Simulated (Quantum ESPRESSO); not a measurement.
# TlCl: valence-band photoemission, part 16 of 20

Aim: the valence spectrum of TlCl from He I to hard X-rays, and which orbitals make each feature.

Quantum ESPRESSO 7.5; DFT, PBE, plane waves, ultrasoft GBRV pseudopotentials, scalar-relativistic (the session's first sound run).

So far. Step 13 (With PBEsol: bands): At this level the gap is 1.94 eV on the path. Step 14 (A coarser DOS mesh: self-consistent run): The run ends at a pressure of 0.49 GPa.

The database entry behind the starting cell differs from later determinations by our own check (0.1 to 0.3 % short, probably kX units), so it need not match the best structure at ambient conditions.

**17. Other settings: self-consistent run**

The geometry of step 2 again, with the density grid changed.

This step: DFT, PBE, plane waves, ultrasoft GBRV pseudopotentials, scalar-relativistic; changed: ecutrho = 160.0 (Quantum ESPRESSO 7.5).

Other settings are tried.

scf.in reads:

```
&control
  calculation = 'scf'
  prefix = 'pes'
  outdir = './tmp'
  pseudo_dir = './pp'
  tprnfor = .true.
  tstress = .true.
/
&system
  ibrav = 0
  nat = 2
  ntyp = 2
  ecutwfc = 40.0
  ecutrho = 160.0
  occupations = 'smearing'
  nbnd = 18
  smearing = 'fd'
  degauss = 0.00147
/
&electrons
  conv_thr = 1.2e-08
  mixing_beta = 0.5
  electron_maxstep = 120
/
ATOMIC_SPECIES
Tl 204.3800 tl_pbe_v1.2.uspp.F.UPF
Cl 35.4500 cl_pbe_v1.4.uspp.F.UPF
CELL_PARAMETERS angstrom
 3.834000000 0.000000000 0.000000000
 0.000000000 3.834000000 0.000000000
 0.000000000 0.000000000 3.834000000
ATOMIC_POSITIONS crystal
Tl 0.000000000 0.000000000 0.000000000
Cl 0.500000000 0.500000000 0.500000000
K_POINTS automatic
8 8 8 0 0 0
```

On the command line:

```console
> OMP_NUM_THREADS=1 mpirun -n 4 pw.x -nk 4 -in scf.in > scf.out
```

Output:

```text
[banner, memory and clock lines left out]
Program PWSCF v.7.5 starts

          URL

     Message from routine setup:
     using ibrav=0 with symmetry is DISCOURAGED, use correct ibrav instead

     G-vector sticks info

     bravais-lattice index     =            0
     lattice parameter (alat)  =       7.2452  a.u.
     unit-cell volume          =     380.3233 (a.u.)^3
     number of atoms/cell      =            2
     number of atomic types    =            2
     number of electrons       =        20.00
     number of Kohn-Sham states=           18
     kinetic-energy cutoff     =      40.0000  Ry
     charge density cutoff     =     160.0000  Ry
     scf convergence threshold =      1.2E-08
     mixing beta               =       0.5000
     number of iterations used =            8  plain     mixing
     Exchange-correlation=  SLA  PW   PBX  PBC
                           (   1   4   3   4   0   0   0)

     celldm(1)=   7.245210  celldm(2)=   0.000000  celldm(3)=   0.000000
     celldm(4)=   0.000000  celldm(5)=   0.000000  celldm(6)=   0.000000

     crystal axes: (cart. coord. in units of alat)
               a(1) = (   1.000000   0.000000   0.000000 )
               a(2) = (   0.000000   1.000000   0.000000 )
               a(3) = (   0.000000   0.000000   1.000000 )

     reciprocal axes: (cart. coord. in units 2 pi/alat)
               b(1) = (  1.000000  0.000000  0.000000 )
               b(2) = (  0.000000  1.000000  0.000000 )
               b(3) = (  0.000000  0.000000  1.000000 )

     PseudoPot. # 1 for Tl read from file:
     ./pp/tl_pbe_v1.2.uspp.F.UPF
     Pseudo is Ultrasoft + core correction, Zval = 13.0
     Generated by new atomic code, or converted to UPF format
     Using radial grid of  899 points,  6 beta functions with:
                l(1) =   0
                l(2) =   0
                l(3) =   1
                l(4) =   1
                l(5) =   2
                l(6) =   2
     Q(r) pseudized with  6 coefficients,  rinner =    1.100   1.100   1.100
                                                       1.100   1.100

     PseudoPot. # 2 for Cl read from file:
     ./pp/cl_pbe_v1.4.uspp.F.UPF
     Pseudo is Ultrasoft + core correction, Zval =  7.0
     Generated by new atomic code, or converted to UPF format
     Using radial grid of  909 points,  6 beta functions with:
                l(1) =   0
                l(2) =   0
                l(3) =   1
                l(4) =   1
                l(5) =   2
                l(6) =   2
     Q(r) pseudized with  8 coefficients,  rinner =    1.300   1.300   1.300
                                                       1.300   1.300

     atomic species   valence    mass     pseudopotential
     Tl               13.00   204.38000     Tl( 1.00)
     Cl                7.00    35.45000     Cl( 1.00)

     48 Sym. Ops., with inversion, found

   Cartesian axes

     site n.     atom                  positions (alat units)
         1        Tl     tau(   1) = (   0.0000000   0.0000000   0.0000000  )
         2        Cl     tau(   2) = (   0.5000000   0.5000000   0.5000000  )

     number of k points=    35  Fermi-Dirac smearing, width (Ry)=  0.0015
                       cart. coord. in units 2pi/alat
        k(    1) = (   0.0000000   0.0000000   0.0000000), wk =   0.0039062
        k(    2) = (   0.0000000   0.0000000   0.1250000), wk =   0.0234375
        k(    3) = (   0.0000000   0.0000000   0.2500000), wk =   0.0234375
        k(    4) = (   0.0000000   0.0000000   0.3750000), wk =   0.0234375
        k(    5) = (   0.0000000   0.0000000  -0.5000000), wk =   0.0117188
        k(    6) = (   0.0000000   0.1250000   0.1250000), wk =   0.0468750
        k(    7) = (   0.0000000   0.1250000   0.2500000), wk =   0.0937500
        k(    8) = (   0.0000000   0.1250000   0.3750000), wk =   0.0937500
        k(    9) = (   0.0000000   0.1250000  -0.5000000), wk =   0.0468750
        k(   10) = (   0.0000000   0.2500000   0.2500000), wk =   0.0468750
        k(   11) = (   0.0000000   0.2500000   0.3750000), wk =   0.0937500
        k(   12) = (   0.0000000   0.2500000  -0.5000000), wk =   0.0468750
        k(   13) = (   0.0000000   0.3750000   0.3750000), wk =   0.0468750
        k(   14) = (   0.0000000   0.3750000  -0.5000000), wk =   0.0468750
        k(   15) = (   0.0000000  -0.5000000  -0.5000000), wk =   0.0117188
        k(   16) = (   0.1250000   0.1250000   0.1250000), wk =   0.0312500
[...]
k(   28) = (   0.2500000   0.2500000  -0.5000000), wk =   0.0468750
        k(   29) = (   0.2500000   0.3750000   0.3750000), wk =   0.0937500
        k(   30) = (   0.2500000   0.3750000  -0.5000000), wk =   0.0937500
        k(   31) = (   0.2500000  -0.5000000  -0.5000000), wk =   0.0234375
        k(   32) = (   0.3750000   0.3750000   0.3750000), wk =   0.0312500
        k(   33) = (   0.3750000   0.3750000  -0.5000000), wk =   0.0468750
        k(   34) = (   0.3750000  -0.5000000  -0.5000000), wk =   0.0234375
        k(   35) = (  -0.5000000  -0.5000000  -0.5000000), wk =   0.0039062

     Dense  grid:    13037 G-vectors     FFT dimensions: (  30,  30,  30)

     Check: negative core charge=   -0.000001

     Initial potential from superposition of free atoms

     starting charge      19.9951, renormalised to      20.0000

     negative rho (up, down):  6.721E-02 0.000E+00
     Starting wfcs are   13 randomized atomic wfcs +    5 random wfcs

     per-process dynamical memory:    23.6 Mb

     Self-consistent Calculation

     iteration #  1     ecut=    40.00 Ry     beta= 0.50
     Davidson diagonalization with overlap
     ethr =  1.00E-02,  avg # of iterations =  7.8

     Threshold (ethr) on eigenvalues was too large:
     Diagonalizing with lowered threshold

     Davidson diagonalization with overlap
     ethr =  4.36E-04,  avg # of iterations =  3.1

     negative rho (up, down):  6.737E-02 0.000E+00

     total energy              =    -178.37485846 Ry
     estimated scf accuracy    <       0.08638912 Ry

     iteration #  2     ecut=    40.00 Ry     beta= 0.50
     Davidson diagonalization with overlap
     ethr =  4.32E-04,  avg # of iterations =  2.6

     negative rho (up, down):  6.679E-02 0.000E+00

     total energy              =    -178.39747533 Ry
     estimated scf accuracy    <       0.00720596 Ry

     iteration #  3     ecut=    40.00 Ry     beta= 0.50
     Davidson diagonalization with overlap
     ethr =  3.60E-05,  avg # of iterations =  5.2

     negative rho (up, down):  6.604E-02 0.000E+00

     total energy              =    -178.39854363 Ry
     estimated scf accuracy    <       0.00076767 Ry

     iteration #  4     ecut=    40.00 Ry     beta= 0.50
     Davidson diagonalization with overlap
     ethr =  3.84E-06,  avg # of iterations =  5.0

     negative rho (up, down):  6.602E-02 0.000E+00

     total energy              =    -178.39861554 Ry
     estimated scf accuracy    <       0.00001272 Ry

     iteration #  5     ecut=    40.00 Ry     beta= 0.50
     Davidson diagonalization with overlap
     ethr =  6.36E-08,  avg # of iterations =  4.6

     negative rho (up, down):  6.598E-02 0.000E+00

     total energy              =    -178.39862877 Ry
     estimated scf accuracy    <       0.00000170 Ry

     iteration #  6     ecut=    40.00 Ry     beta= 0.50
     Davidson diagonalization with overlap
     ethr =  8.50E-09,  avg # of iterations =  2.3

     negative rho (up, down):  6.596E-02 0.000E+00

     total energy              =    -178.39862893 Ry
     estimated scf accuracy    <       0.00000078 Ry

     iteration #  7     ecut=    40.00 Ry     beta= 0.50
     Davidson diagonalization with overlap
     ethr =  3.91E-09,  avg # of iterations =  2.0

     negative rho (up, down):  6.596E-02 0.000E+00

     End of self-consistent calculation

          k = 0.0000 0.0000 0.0000 (  1647 PWs)   bands (ev):

    -8.3996  -4.5566  -4.5566  -4.3116  -4.3116  -4.3116   0.8201   3.8544
     3.8544   3.8544  13.1971  13.1971  13.1984  13.1984  13.1984  17.9026
    19.3047  19.3047

          k = 0.0000 0.0000 0.1250 (  1631 PWs)   bands (ev):

    -8.3648  -4.5541  -4.5307  -4.3235  -4.3235  -4.3101   0.6782   3.9138
     3.9138   3.9823  11.6290  13.0109  13.0109  13.2903  14.3797  18.7264
    19.2121  19.2123

          k = 0.0000 0.0000 0.2500 (  1639 PWs)   bands (ev):

    -8.2782  -4.5494  -4.4697  -4.3523  -4.3523  -4.3080   0.3545   4.0623
     4.0623   4.3615   9.8214  12.5603  12.5603  13.5544  15.8268  18.5843
    19.3823  19.3826

          k = 0.0000 0.0000 0.3750 (  1634 PWs)   bands (ev):

    -8.1874  -4.5444  -4.4120  -4.3805  -4.3805  -4.3053   0.0534   4.2194
     4.2194   4.9503   8.2415  12.1170  12.1170  13.9125  17.4106  17.6952
    19.2705  20.0660

          k = 0.0000 0.0000-0.5000 (  1622 PWs)   bands (ev):

    -8.1484  -4.5419  -4.3920  -4.3920  -4.3894  -4.3037  -0.0656   4.2873
     4.2873   5.3791   7.4625  11.9359  11.9359  14.1153  16.9344  19.2642
    19.2903  20.3992

          k = 0.0000 0.1250 0.1250 (  1631 PWs)   bands (ev):

    -8.3325  -4.5405  -4.5159  -4.3331  -4.3242  -4.3197   0.6055   3.6236
     3.9664   4.3642  11.3784  11.8693  12.8969  13.8472  15.0445  18.1450
    18.5270  19.9770

          k = 0.0000 0.1250 0.2500 (  1623 PWs)   bands (ev):

    -8.2523  -4.5313  -4.4572  -4.3556  -4.3501  -4.3183   0.4027   3.5566
     4.0973   4.7426   9.8037  11.7267  12.5937  14.1228  16.2611  17.9300
    18.2318  19.4217

          k = 0.0000 0.1250 0.3750 (  1632 PWs)   bands (ev):

    -8.1686  -4.5257  -4.3987  -4.3777  -4.3766  -4.3152   0.1753   3.7416
     4.2344   5.0143   8.4685  11.5933  12.2637  14.2731  17.5910  18.2465
    18.3682  18.8890

          k = 0.0000 0.1250-0.5000 (  1622 PWs)   bands (ev):

[...]
18.8781  19.4314

          k = 0.0000 0.2500 0.2500 (  1628 PWs)   bands (ev):

[...]
17.5349  20.2373

          k = 0.0000 0.2500 0.3750 (  1621 PWs)   bands (ev):

[...]
18.4209  19.3813

          k = 0.0000 0.2500-0.5000 (  1624 PWs)   bands (ev):

[...]
18.4846  18.8340

          k = 0.0000 0.3750 0.3750 (  1620 PWs)   bands (ev):

[...]
18.1186  19.1622

          k = 0.0000 0.3750-0.5000 (  1638 PWs)   bands (ev):

[...]
17.4089  19.2031

          k = 0.0000-0.5000-0.5000 (  1628 PWs)   bands (ev):

[...]
k = 0.1250 0.1250 0.1250 (  1641 PWs)   bands (ev):

[...]
k = 0.1250 0.1250 0.2500 (  1632 PWs)   bands (ev):

[...]
k = 0.1250 0.1250 0.3750 (  1622 PWs)   bands (ev):

[...]
k = 0.1250 0.1250-0.5000 (  1618 PWs)   bands (ev):

[...]
k = 0.1250 0.2500 0.2500 (  1630 PWs)   bands (ev):

[...]
k = 0.1250 0.2500 0.3750 (  1619 PWs)   bands (ev):

[...]
k = 0.1250 0.2500-0.5000 (  1622 PWs)   bands (ev):

[...]
k = 0.1250 0.3750 0.3750 (  1626 PWs)   bands (ev):

[...]
k = 0.1250 0.3750-0.5000 (  1632 PWs)   bands (ev):

[...]
k = 0.1250-0.5000-0.5000 (  1632 PWs)   bands (ev):

[...]
k = 0.2500 0.2500 0.2500 (  1607 PWs)   bands (ev):

[...]
k = 0.2500 0.2500 0.3750 (  1623 PWs)   bands (ev):

[...]
k = 0.2500 0.2500-0.5000 (  1622 PWs)   bands (ev):

[...]
20.7997  21.0163

          k = 0.2500 0.3750 0.3750 (  1630 PWs)   bands (ev):

[...]
20.5738  20.8503

          k = 0.2500 0.3750-0.5000 (  1618 PWs)   bands (ev):

[...]
21.0695  21.3996

          k = 0.2500-0.5000-0.5000 (  1624 PWs)   bands (ev):

[...]
21.1626  22.0649

          k = 0.3750 0.3750 0.3750 (  1622 PWs)   bands (ev):

    -7.9318  -4.4615  -4.4615  -4.4032  -4.2901  -4.2901   2.0198   3.3230
     3.3230   3.7447   8.6219   8.6219   9.7725  16.6481  17.2711  17.2711
    21.7667  21.8270

          k = 0.3750 0.3750-0.5000 (  1628 PWs)   bands (ev):

    -7.9056  -4.4780  -4.4597  -4.4319  -4.2893  -4.2589   2.3804   3.1919
     3.4801   3.5150   8.3152   8.5113   9.3106  16.8839  17.3801  17.8061
    21.7566  22.1203

          k = 0.3750-0.5000-0.5000 (  1624 PWs)   bands (ev):

    -7.8780  -4.4757  -4.4757  -4.4682  -4.2739  -4.2421   2.9560   3.1906
     3.1906   3.4899   8.2555   8.2555   8.5788  17.2088  18.0153  18.0153
    21.7911  22.0458

          k =-0.5000-0.5000-0.5000 (  1640 PWs)   bands (ev):

    -7.8480  -4.4936  -4.4936  -4.4936  -4.2417  -4.2417   3.2158   3.3675
     3.3675   3.3675   7.9201   7.9201   7.9201  18.2359  18.2359  18.2359
    21.8510  22.4352

     the Fermi energy is     7.0178 ev

!    total energy              =    -178.39862906 Ry
     estimated scf accuracy    <       0.00000001 Ry
     smearing contrib. (-TS)   =      -0.00000000 Ry
     internal energy E=F+TS    =    -178.39862906 Ry

     The total energy is F=E-TS. E is the sum of the following terms:
     one-electron contribution =     -29.56324498 Ry
     hartree contribution      =      28.19439453 Ry
     xc contribution           =     -71.51410669 Ry
     ewald contribution        =    -105.51567191 Ry

     convergence has been achieved in   7 iterations

     negative rho (up, down):  6.596E-02 0.000E+00

     Forces acting on atoms (cartesian axes, Ry/au):

     atom    1 type  1   force =     0.00000000    0.00000000    0.00000000
     atom    2 type  2   force =     0.00000000    0.00000000    0.00000000

     Total force =     0.000000     Total SCF correction =     0.000000

     Computing stress (Cartesian axis) and pressure

     negative rho (up, down):  6.596E-02 0.000E+00
          total   stress  (Ry/bohr**3)                   (kbar)     P=        5.05
   0.00003431   0.00000000   0.00000000            5.05        0.00        0.00
   0.00000000   0.00003431   0.00000000            0.00        5.05        0.00
   0.00000000   0.00000000   0.00003431            0.00        0.00        5.05

     XML data file, charge density, pseudopotentials, collected wavefunctions

                                        0.00s GPU  (     368 calls)
```

Wall time 4.6 s (4 MPI ranks of Arm Neoverse V1, shared host); 18 s of CPU time.

Residual by cycle:

cycle, log10 residual and a bar from the least value:
```
        1        0.1 ##############################
        2       -1.0 #########################
        3       -2.0 #####################
        4       -3.8 #############
        5       -4.6 ##########
        6       -5.0 ########
        7       -6.9
```

The run finished with changed settings (ecutrho = 160.0); it serves as a test.

(Part 16 of 20 ends here.)

[Logs are printed without paths, hosts, clocks, repeated set-up lines and the standing remarks that a program may print on its own settings, such as how far it seeks lower states.]

[Hosts, paths, dates, database ids (printed as entryN), source tags and the programs' standing remarks are cut or masked in the printed files.]

[Maps of the electrostatic potential energy from the unnamed code leave out the sawtooth potential of an applied field or a dipole correction, so their vacuum need not be flat; work functions include it.]

[Peak lists hold at most the 14 tallest peaks of each spectrum; further lines can be left out.]
